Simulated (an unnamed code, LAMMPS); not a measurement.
# Which site? a vacancy of O in glassy 63GeO2-37Al2O3 (mol %) (112 atoms)

At which site of glassy 63GeO2-37Al2O3 (mol %) (112 atoms) does a vacancy of O cost least, and what about the site decides it?

Program: the unnamed code. Level of theory: Kohn-Sham DFT, PBE, PAW (set soft_2), plane waves. Results are calculated unless marked as measured.

## 1. Starting point

The cell holds 112 atoms: 19 Ge, 22 Al and 71 O. Cell: a = 11.360 Å, b = 11.360 Å, c = 11.360 Å, α = 90.0°, β = 90.0°, γ = 90.0°. 112 atoms (19 Ge, 22 Al, 71 O) placed at random at 3.4 g/cm³, melted at 4000 K for 10 ps at fixed volume with the Morse and Coulomb pair potential with partial charges (Pedone, Malavasi, Menziani, Cormack and Segre, J. Phys. Chem. B 110, 11780 (2006)). Quenched from 4000 K to 300 K at 20 K/ps and fixed volume, held 10 ps at zero pressure.

Limits known from the start: The quench rate of 20 K/ps is many orders above laboratory rates, so the cell is likely richer in defects and strain than a real sample. The network of bonds at the start is that of the classical potential that made the cell, and needn't be the one that DFT or experiment would give. The Brillouin zone is sampled at Γ only, in a cell whose shortest periodic width is 11 Å.

## 2. Single point at the start

A single point comes first, to see the forces before anything moves.

input.yaml

```yaml
crystal:
  lattice:
    - [11.36008, 0.0, 0.0]
    - [0.0, 11.36008, 0.0]
    - [0.0, 0.0, 11.36008]
  atoms:
    - { symbol: Ge, position: [0.0668, 0.18658, 0.19061] }
    - { symbol: Ge, position: [0.09323, 0.7839, 0.04054] }
    - { symbol: Ge, position: [0.64836, 0.14327, 0.68842] }
    - { symbol: Ge, position: [0.50941, 0.54449, 0.09491] }
    - { symbol: Ge, position: [0.22884, 0.52687, 0.01369] }
    - { symbol: Ge, position: [0.12633, 0.46889, 0.3038] }
    - { symbol: Ge, position: [0.50979, 0.64179, 0.4777] }
    - { symbol: Ge, position: [0.65829, 0.70799, 0.23302] }
    - { symbol: Ge, position: [0.3449, 0.18028, 0.84277] }
    - { symbol: Ge, position: [0.69174, 0.92903, 0.48359] }
    - { symbol: Ge, position: [0.45515, 0.73535, 0.7582] }
    - { symbol: Ge, position: [0.94556, 0.9739, 0.37126] }
    - { symbol: Ge, position: [0.61554, 0.24086, 0.23647] }
    - { symbol: Ge, position: [0.16506, 0.80132, 0.69629] }
    - { symbol: Ge, position: [0.43001, 0.41118, 0.35288] }
    - { symbol: Ge, position: [0.61876, 0.93969, 0.89758] }
    - { symbol: Ge, position: [0.86128, 0.12855, 0.98447] }
    - { symbol: Ge, position: [0.2649, 0.98314, 0.18529] }
    - { symbol: Ge, position: [0.93508, 0.48376, 0.5164] }
    - { symbol: Al, position: [0.74006, 0.38925, 0.99513] }
    - { symbol: Al, position: [0.47636, 0.08721, 0.05955] }
    - { symbol: Al, position: [0.08148, 0.29022, 0.76003] }
    - { symbol: Al, position: [0.09265, 0.06414, 0.61752] }
    - { symbol: Al, position: [0.84172, 0.35635, 0.75739] }
    - { symbol: Al, position: [0.36624, 0.14576, 0.56681] }
    - { symbol: Al, position: [0.49694, 0.02132, 0.33542] }
    - { symbol: Al, position: [0.88016, 0.58985, 0.08867] }
    - { symbol: Al, position: [0.81386, 0.74001, 0.85258] }
    - { symbol: Al, position: [0.20204, 0.94102, 0.46498] }
    - { symbol: Al, position: [0.00592, 0.69361, 0.29352] }
    - { symbol: Al, position: [0.84762, 0.72358, 0.62197] }
    - { symbol: Al, position: [0.65735, 0.54145, 0.7841] }
    - { symbol: Al, position: [0.20928, 0.41117, 0.54182] }
    - { symbol: Al, position: [0.43007, 0.45806, 0.85494] }
    - { symbol: Al, position: [0.97093, 0.9385, 0.81713] }
    - { symbol: Al, position: [0.00258, 0.35789, 0.99786] }
    - { symbol: Al, position: [0.2354, 0.67946, 0.45836] }
    - { symbol: Al, position: [0.19085, 0.55546, 0.71754] }
    - { symbol: Al, position: [0.82404, 0.44752, 0.27085] }
    - { symbol: Al, position: [0.70977, 0.98561, 0.16679] }
    - { symbol: Al, position: [0.4842, 0.37565, 0.6113] }
    - { symbol: O, position: [0.89925, 0.82394, 0.73646] }
    - { symbol: O, position: [0.57088, 0.90881, 0.39454] }
    - { symbol: O, position: [0.75073, 0.80433, 0.53956] }
    - { symbol: O, position: [0.91583, 0.05629, 0.86167] }
    - { symbol: O, position: [0.60205, 0.98839, 0.04165] }
    - { symbol: O, position: [0.93218, 0.63575, 0.53259] }
    - { symbol: O, position: [0.97348, 0.52171, 0.26899] }
    - { symbol: O, position: [0.10272, 0.6686, 0.7297] }
    - { symbol: O, position: [0.50431, 0.68746, 0.61667] }
    - { symbol: O, position: [0.84321, 0.64444, 0.96126] }
    - { symbol: O, position: [0.55985, 0.68225, 0.12656] }
    - { symbol: O, position: [0.33254, 0.3111, 0.57025] }
    - { symbol: O, position: [0.24401, 0.57292, 0.57214] }
    - { symbol: O, position: [0.61978, 0.46374, 0.03669] }
    - { symbol: O, position: [0.6287, 0.06875, 0.82396] }
    - { symbol: O, position: [0.98883, 0.08683, 0.2805] }
    - { symbol: O, position: [0.88744, 0.4358, 0.06379] }
    - { symbol: O, position: [0.30697, 0.52514, 0.80735] }
    - { symbol: O, position: [0.9613, 0.32777, 0.84952] }
    - { symbol: O, position: [0.13608, 0.65154, 0.36056] }
    - { symbol: O, position: [0.30706, 0.77491, 0.74469] }
    - { symbol: O, position: [0.76614, 0.24098, 0.9845] }
    - { symbol: O, position: [0.37183, 0.08882, 0.96028] }
    - { symbol: O, position: [0.38524, 0.11322, 0.71392] }
    - { symbol: O, position: [0.38163, 0.6928, 0.41965] }
    - { symbol: O, position: [0.48337, 0.47727, 0.4851] }
    - { symbol: O, position: [0.73395, 0.33268, 0.22722] }
    - { symbol: O, position: [0.04005, 0.99679, 0.4886] }
    - { symbol: O, position: [0.80607, 0.99733, 0.41396] }
    - { symbol: O, position: [0.98647, 0.20824, 0.05896] }
    - { symbol: O, position: [0.83082, 0.44394, 0.41547] }
    - { symbol: O, position: [0.76929, 0.59849, 0.20165] }
    - { symbol: O, position: [0.4306, 0.09128, 0.4408] }
    - { symbol: O, position: [0.13758, 0.41834, 0.69009] }
    - { symbol: O, position: [0.71032, 0.84632, 0.22126] }
    - { symbol: O, position: [0.41778, 0.30923, 0.85561] }
    - { symbol: O, position: [0.76898, 0.22948, 0.71124] }
    [... 28 atom lines left out ...]
    - { symbol: O, position: [0.20316, 0.22229, 0.83057] }
    - { symbol: O, position: [0.61337, 0.66179, 0.37205] }
    - { symbol: O, position: [0.52879, 0.63111, 0.84581] }
    - { symbol: O, position: [0.82701, 0.041, 0.10062] }
    - { symbol: O, position: [0.10214, 0.94738, 0.72173] }
    - { symbol: O, position: [0.97036, 0.83323, 0.32789] }
kpoints:
  mp_grid: { grid: [1, 1, 1] }
hamiltonian:
  xc: pbe
scf:
  occupations: { method: gaussian, width: 0.025 }
output:
  forces: true
```

Run with:

```
> dft run input.yaml --threads 4 --pin off --max-ram 8192MiB --backend cpu --events-out ev --progress --plain --runs-dir out
```

Numbers of over 12 decimals in the logs are rounded to 6 here.

The log of the run:

```text
[...]
Pseudopotentials: kind: paw
Pseudopotential: Ge, paw, valence charge 14, recommended cutoff 420 eV (normal), Ge.paw
Pseudopotential: Al, paw, valence charge 3, recommended cutoff 420 eV (normal), Al.paw
Pseudopotential: O, paw, valence charge 6, recommended cutoff 420 eV (normal), O.paw
[...]
Crystal: 112 atoms, lattice volume = 1466.034 Å³
Basis set: ecut = 420 eV, 28545 PW (Γ), exchange–correlation on 160×160×160 points (8 copies of the dense FFT grid, shifted against one another)
Bands: 491, of which v1, the nominal top of the filled ones, is band 379 counted from 1 (378 counted from 0)
Symmetry: 1 space group operations
Space group: P1 (ITA 1), of the structure as read, at distance tolerance 1.1e-4 Å
k-points: 1
[...]
Initial density: superposition of atomic densities (neutral atoms: chi_scale 0, normalization atom), corrected by the library's trained network
Initial wavefunctions: pseudopotential atomic-orbital guess
[...]
SCF iter   1: F=—  HF=-133768.792326 eV  |F-HF|=—  |Δ(HF+E_count)|=         —  Δρ=2.66e-3  dr2=1.54e-1  ethr=1.77e-3  ⟨swp⟩=6.0  Hψ=1856  notcnv=0  defer=85
preconditioner: auto → Resta (q_TF=auto, 2.444 Å⁻¹)  ε∞=2.9  [insulator: Δε(μ)=1.895 eV  Ē_g=19.388 eV  σ=0.025 eV  W_gap=1.00  n_scr=364 (ndim 8)  ℏωp=26.7 eV  f_vac=0.157  D(μ)=0.00/eV (n_scr^D=0)  ε∞_Penn≈2.9]
SCF iter   2: F=—  HF=-133768.785040 eV  |F-HF|=—  |Δ(HF+E_count)|=   7.29e-3  Δρ=1.45e-3  dr2=3.62e-2  ethr=2.03e-5  ⟨swp⟩=2.0  Hψ=854  notcnv=0  defer=107
SCF iter   3: F=—  HF=-133768.784180 eV  |F-HF|=—  |Δ(HF+E_count)|=   8.60e-4  Δρ=6.60e-4  dr2=9.34e-3  ethr=4.78e-6  ⟨swp⟩=2.0  Hψ=606  notcnv=0  defer=56
automatic band count: iteration 3 solves 440 bands in place of 491: the levels show a gap, and the empty bands left out lie too high to hold charge; the band table lists the bands solved (type scf.n_extra_bands for more)
SCF iter   4: F=—  HF=-133768.782938 eV  |F-HF|=—  |Δ(HF+E_count)|=   1.24e-3  Δρ=2.00e-4  dr2=6.63e-4  ethr=1.23e-6  ⟨swp⟩=2.0  Hψ=601  notcnv=0  defer=56
SCF iter   5: F=—  HF=-133768.783047 eV  |F-HF|=—  |Δ(HF+E_count)|=   1.09e-4  Δρ=1.32e-4  dr2=2.07e-4  ethr=8.74e-8  ⟨swp⟩=2.0  Hψ=759  notcnv=0  defer=56
SCF iter   6: F=—  HF=-133768.783027 eV  |F-HF|=—  |Δ(HF+E_count)|=   2.05e-5  Δρ=3.09e-5  dr2=1.33e-5  ethr=2.73e-8  ⟨swp⟩=2.0  Hψ=755  notcnv=0  defer=56
SCF iter   7: F=—  HF=-133768.780627 eV  |F-HF|=—  |Δ(HF+E_count)|=   2.40e-3  Δρ=1.42e-5  dr2=2.59e-6  ethr=1.76e-9  ⟨swp⟩=2.0  Hψ=811  notcnv=0  defer=56
SCF iter   8: F=—  HF=-133768.780629 eV  |F-HF|=—  |Δ(HF+E_count)|=   1.26e-6  Δρ=6.03e-6  dr2=4.73e-7  ethr=3.41e-10  ⟨swp⟩=2.0  Hψ=759  notcnv=0  defer=56
SCF iter   9: F=-133768.780629 eV  HF=-133768.780629 eV  |F-HF|=1.03e-8  |Δ(HF+E_count)|=   2.83e-7  Δρ=2.06e-6  dr2=5.75e-8  ethr=1.32e-11  ⟨swp⟩=4.0  Hψ=1464  notcnv=0
SCF 1 converged in 9 iterations: F = -133768.780629 eV  dr2 = 5.75e-8
[...]
SCF converged after 9 iterations
Free energy (F): -133768.780629 eV
Harris-Foulkes:  -133768.780629 eV  (|F-HF|=1.03e-8)
Internal energy: -133768.780629 eV  (E = F + TS)
E sigma→0 (E₀):  -133768.780629 eV
Fermi energy:    5.701614 eV
--- Per-component energies (eV) ---
[...]
Σ components = -133768.780629   (vs F -133768.780629, Δ=0.00e0)
--- Forces (eV/Å), atoms counted from 1 ---
  atom   1  Ge    -1.91899653    -1.93744199     1.72981162
  atom   2  Ge    -1.18000001    -1.27971642    -1.08260791
  atom   3  Ge     0.31713719    -0.49086303    -0.36812510
  atom   4  Ge    -0.70795835    -0.90266573     1.38650714
[...]
atom 112  O     -0.06461983    -0.60461170    -0.12479798
  max |Σ_I F_I| component: 2.62e-4 eV/Å
```

Wall time 15 s (4 threads of Arm Neoverse V2, shared host); peak memory 2.2 GiB; 59 s of CPU time.

The column dr2 measures how far the density is from self-consistency, as an energy; F and HF (Harris–Foulkes) agree once it is small.

The r.m.s. force at the start is 1.2 eV/Å.

## 3. Relaxation

With the cell held, the atoms are moved downhill towards a nearby minimum.

input.yaml

```yaml
crystal:
  lattice:
    - [11.36008, 0.0, 0.0]
    - [0.0, 11.36008, 0.0]
    - [0.0, 0.0, 11.36008]
  atoms:
    [... the 112 atom lines of step 2 ...]
kpoints:
  mp_grid: { grid: [1, 1, 1] }
hamiltonian:
  xc: pbe
scf:
  occupations: { method: gaussian, width: 0.025 }
output:
  forces: true
relax:
  f_tol: 0.05
  max_steps: 120
```

The log of the run:

```text
[...]
Crystal: 112 atoms, lattice volume = 1466.034 Å³
Basis set: ecut = 420 eV, 28545 PW (Γ), exchange–correlation on 160×160×160 points (8 copies of the dense FFT grid, shifted against one another)
Bands: 491, of which v1, the nominal top of the filled ones, is band 379 counted from 1 (378 counted from 0)
Symmetry: 1 space group operations
[...]
k-points: 1
[...]
SCF iter   1: F=—  HF=-133768.792323 eV  |F-HF|=—  |Δ(HF+E_count)|=         —  Δρ=2.66e-3  dr2=1.54e-1  ethr=1.77e-3  ⟨swp⟩=6.0  Hψ=1856  notcnv=0  defer=85
[...]
SCF iter   6: F=-133768.780624 eV  HF=-133768.780620 eV  |F-HF|=4.49e-6  |Δ(HF+E_count)|=   2.35e-5  Δρ=3.08e-5  dr2=1.33e-5  ethr=8.25e-9  ⟨swp⟩=2.0  Hψ=1505  notcnv=0
SCF 1 converged in 6 iterations: F = -133768.780624 eV  dr2 = 1.33e-5
[...]
relax step   1: F+E_penalty+E_count = -133768.78062438 eV  Δ(F+E_penalty+E_count) = +0.000e0 eV  max|allowed force component| = 5.117e0 eV/Å  Δτ_max = 0.0000 Å  (6 SCF iters, dr2 threshold 6.25e-5 eV, accepted)
[...]
relax step   2: F+E_penalty+E_count = -133774.53614636 eV  Δ(F+E_penalty+E_count) = -5.756e0 eV  max|allowed force component| = 2.886e0 eV/Å  Δτ_max = 0.1717 Å  (7 SCF iters, dr2 threshold 1.00e-4 eV, accepted)
[...]
relax step   3: F+E_penalty+E_count = -133778.27093850 eV  Δ(F+E_penalty+E_count) = -3.735e0 eV  max|allowed force component| = 5.415e-1 eV/Å  Δτ_max = 0.1970 Å  (7 SCF iters, dr2 threshold 1.00e-4 eV, accepted)
relax step   4: F+E_penalty+E_count = -133779.16743674 eV  Δ(F+E_penalty+E_count) = -8.965e-1 eV  max|allowed force component| = 4.488e-1 eV/Å  Δτ_max = 0.2000 Å  (7 SCF iters, dr2 threshold 1.83e-5 eV, accepted)
relax step   5: F+E_penalty+E_count = -133779.69046118 eV  Δ(F+E_penalty+E_count) = -5.230e-1 eV  max|allowed force component| = 2.714e-1 eV/Å  Δτ_max = 0.2000 Å  (8 SCF iters, dr2 threshold 1.26e-5 eV, accepted)
relax step   6: F+E_penalty+E_count = -133779.94066112 eV  Δ(F+E_penalty+E_count) = -2.502e-1 eV  max|allowed force component| = 2.451e-1 eV/Å  Δτ_max = 0.2000 Å  (7 SCF iters, dr2 threshold 2.69e-5 eV, accepted)
relax step   7: F+E_penalty+E_count = -133780.10543956 eV  Δ(F+E_penalty+E_count) = -1.648e-1 eV  max|allowed force component| = 2.520e-1 eV/Å  Δτ_max = 0.1968 Å  (7 SCF iters, dr2 threshold 2.20e-5 eV, accepted)
relax step   8: F+E_penalty+E_count = -133780.35181760 eV  Δ(F+E_penalty+E_count) = -2.464e-1 eV  max|allowed force component| = 4.544e-1 eV/Å  Δτ_max = 0.2000 Å  (7 SCF iters, dr2 threshold 5.18e-5 eV, accepted)
relax step   9: F+E_penalty+E_count = -133780.52675746 eV  Δ(F+E_penalty+E_count) = -1.749e-1 eV  max|allowed force component| = 9.607e-1 eV/Å  Δτ_max = 0.1924 Å  (7 SCF iters, dr2 threshold 1.00e-4 eV, accepted)
relax step  10: F+E_penalty+E_count = -133780.78954418 eV  Δ(F+E_penalty+E_count) = -2.628e-1 eV  max|allowed force component| = 2.872e-1 eV/Å  Δτ_max = 0.2000 Å  (6 SCF iters, dr2 threshold 1.00e-4 eV, accepted)
relax step  11: F+E_penalty+E_count = -133780.82443008 eV  Δ(F+E_penalty+E_count) = -3.489e-2 eV  max|allowed force component| = 7.444e-1 eV/Å  Δτ_max = 0.1939 Å  (8 SCF iters, dr2 threshold 7.37e-6 eV, accepted)
relax step  12: F+E_penalty+E_count = -133780.93428581 eV  Δ(F+E_penalty+E_count) = -1.099e-1 eV  max|allowed force component| = 3.488e-1 eV/Å  Δτ_max = 0.2000 Å  (6 SCF iters, dr2 threshold 4.95e-5 eV, accepted)
relax step  13: F+E_penalty+E_count = -133780.97320223 eV  Δ(F+E_penalty+E_count) = -3.892e-2 eV  max|allowed force component| = 2.370e-1 eV/Å  Δτ_max = 0.2000 Å  (7 SCF iters, dr2 threshold 2.67e-5 eV, accepted)
relax step  14: F+E_penalty+E_count = -133781.01275904 eV  Δ(F+E_penalty+E_count) = -3.956e-2 eV  max|allowed force component| = 2.514e-1 eV/Å  Δτ_max = 0.0775 Å  (6 SCF iters, dr2 threshold 1.23e-5 eV, accepted)
relax step  15: F+E_penalty+E_count = -133781.08268264 eV  Δ(F+E_penalty+E_count) = -6.992e-2 eV  max|allowed force component| = 4.762e-1 eV/Å  Δτ_max = 0.1963 Å  (7 SCF iters, dr2 threshold 2.92e-5 eV, accepted)
relax step  16: F+E_penalty+E_count = -133781.17317482 eV  Δ(F+E_penalty+E_count) = -9.049e-2 eV  max|allowed force component| = 4.368e-1 eV/Å  Δτ_max = 0.0737 Å  (6 SCF iters, dr2 threshold 1.00e-4 eV, accepted)
relax step  17: F+E_penalty+E_count = -133781.34865922 eV  Δ(F+E_penalty+E_count) = -1.755e-1 eV  max|allowed force component| = 2.589e-1 eV/Å  Δτ_max = 0.2000 Å  (6 SCF iters, dr2 threshold 1.00e-4 eV, accepted)
relax step  18: F+E_penalty+E_count = -133781.45818655 eV  Δ(F+E_penalty+E_count) = -1.095e-1 eV  max|allowed force component| = 1.168e-1 eV/Å  Δτ_max = 0.2000 Å  (7 SCF iters, dr2 threshold 2.36e-5 eV, accepted)
relax step  19: F+E_penalty+E_count = -133781.49585060 eV  Δ(F+E_penalty+E_count) = -3.766e-2 eV  max|allowed force component| = 3.358e-1 eV/Å  Δτ_max = 0.1933 Å  (8 SCF iters, dr2 threshold 2.78e-6 eV, accepted)
relax step  20: F+E_penalty+E_count = -133781.54192098 eV  Δ(F+E_penalty+E_count) = -4.607e-2 eV  max|allowed force component| = 3.176e-1 eV/Å  Δτ_max = 0.2000 Å  (7 SCF iters, dr2 threshold 2.29e-5 eV, accepted)
relax step  21: F+E_penalty+E_count = -133781.53825494 eV  Δ(F+E_penalty+E_count) = +3.666e-3 eV  max|allowed force component| = 1.707e-1 eV/Å  Δτ_max = 0.2000 Å  (7 SCF iters, dr2 threshold 9.02e-5 eV, rejected (line search))
relax step  22: F+E_penalty+E_count = -133781.55815448 eV  Δ(F+E_penalty+E_count) = -1.623e-2 eV  max|allowed force component| = 1.559e-1 eV/Å  Δτ_max = 0.0981 Å  (9 SCF iters, accepted)
relax step  23: F+E_penalty+E_count = -133781.56774474 eV  Δ(F+E_penalty+E_count) = -9.590e-3 eV  max|allowed force component| = 3.856e-2 eV/Å  Δτ_max = 0.0686 Å  (6 SCF iters, dr2 threshold 5.86e-6 eV, accepted)
[...]
relax step  24: F+E_penalty+E_count = -133781.56774552 eV  Δ(F+E_penalty+E_count) = -7.808e-7 eV  max|allowed force component| = 3.940e-2 eV/Å  Δτ_max = 0.0000 Å  (4 SCF iters, accepted)
SCF converged after 4 iterations
Free energy (F): -133781.567746 eV
[...]
Internal energy: -133781.567746 eV  (E = F + TS)
E sigma→0 (E₀):  -133781.567746 eV
Fermi energy:    5.385103 eV
[...]
--- Forces (eV/Å), atoms counted from 1 ---
  atom   1  Ge     0.00510787    -0.03072062    -0.00991619
  atom   2  Ge    -0.01030043    -0.00097786     0.02443099
  atom   3  Ge     0.00547751     0.01062227     0.00205611
  atom   4  Ge     0.00374659    -0.00327199    -0.00481197
  atom   5  Ge     0.01065943    -0.00615751    -0.00375350
  atom   6  Ge     0.02440099    -0.02431432     0.00686493
  atom   7  Ge     0.01334517     0.00398509     0.00080724
  atom   8  Ge     0.00989525     0.00665305     0.00033884
  atom   9  Ge    -0.00300132     0.00210035    -0.01102622
  atom  10  Ge     0.03249977     0.00001185     0.02369347
  atom  11  Ge     0.02202032     0.00496550     0.00719039
  atom  12  Ge     0.02118106     0.02183519     0.00864705
  atom  13  Ge    -0.01571631    -0.00862347     0.01937932
  atom  14  Ge     0.00547886    -0.02418505    -0.03940217
[...]
atom 111  O     -0.00243152     0.00087987     0.01139989
  atom 112  O     -0.00068917     0.00794360     0.00903548
  max |Σ_I F_I| component: 1.75e-4 eV/Å
--- Relaxed structure (24 steps of the walk, 23 accepted, 0 SCFs on fresh bases) ---
  F+E_penalty+E_count = -133781.56774552 eV   max|allowed force component| = 3.940e-2 eV/Å
  atoms:
    - { symbol: Ge, position: [0.070042, 0.192392, 0.205034] }
    - { symbol: Ge, position: [0.087231, 0.786647, 0.039605] }
    - { symbol: Ge, position: [0.652140, 0.135720, 0.677099] }
    - { symbol: Ge, position: [0.493497, 0.518113, 0.109565] }
[...]
- { symbol: O, position: [0.978311, 0.832306, 0.329976] }
```

Wall time 5.1 min (4 threads); peak memory 2.1 GiB; 20 min of CPU time.

The relaxation converged after 24 steps, 12.8 eV below its start, with a largest force component of 0.039 eV/Å.

[end of part 1 of 3]

[Logs are printed without paths, hosts, clocks, repeated set-up lines and the standing remarks that a program may print on its own settings, such as how far it seeks lower states.]

[Hosts, paths, dates, database ids (printed as entryN), source tags and the programs' standing remarks are cut or masked in the printed files.]
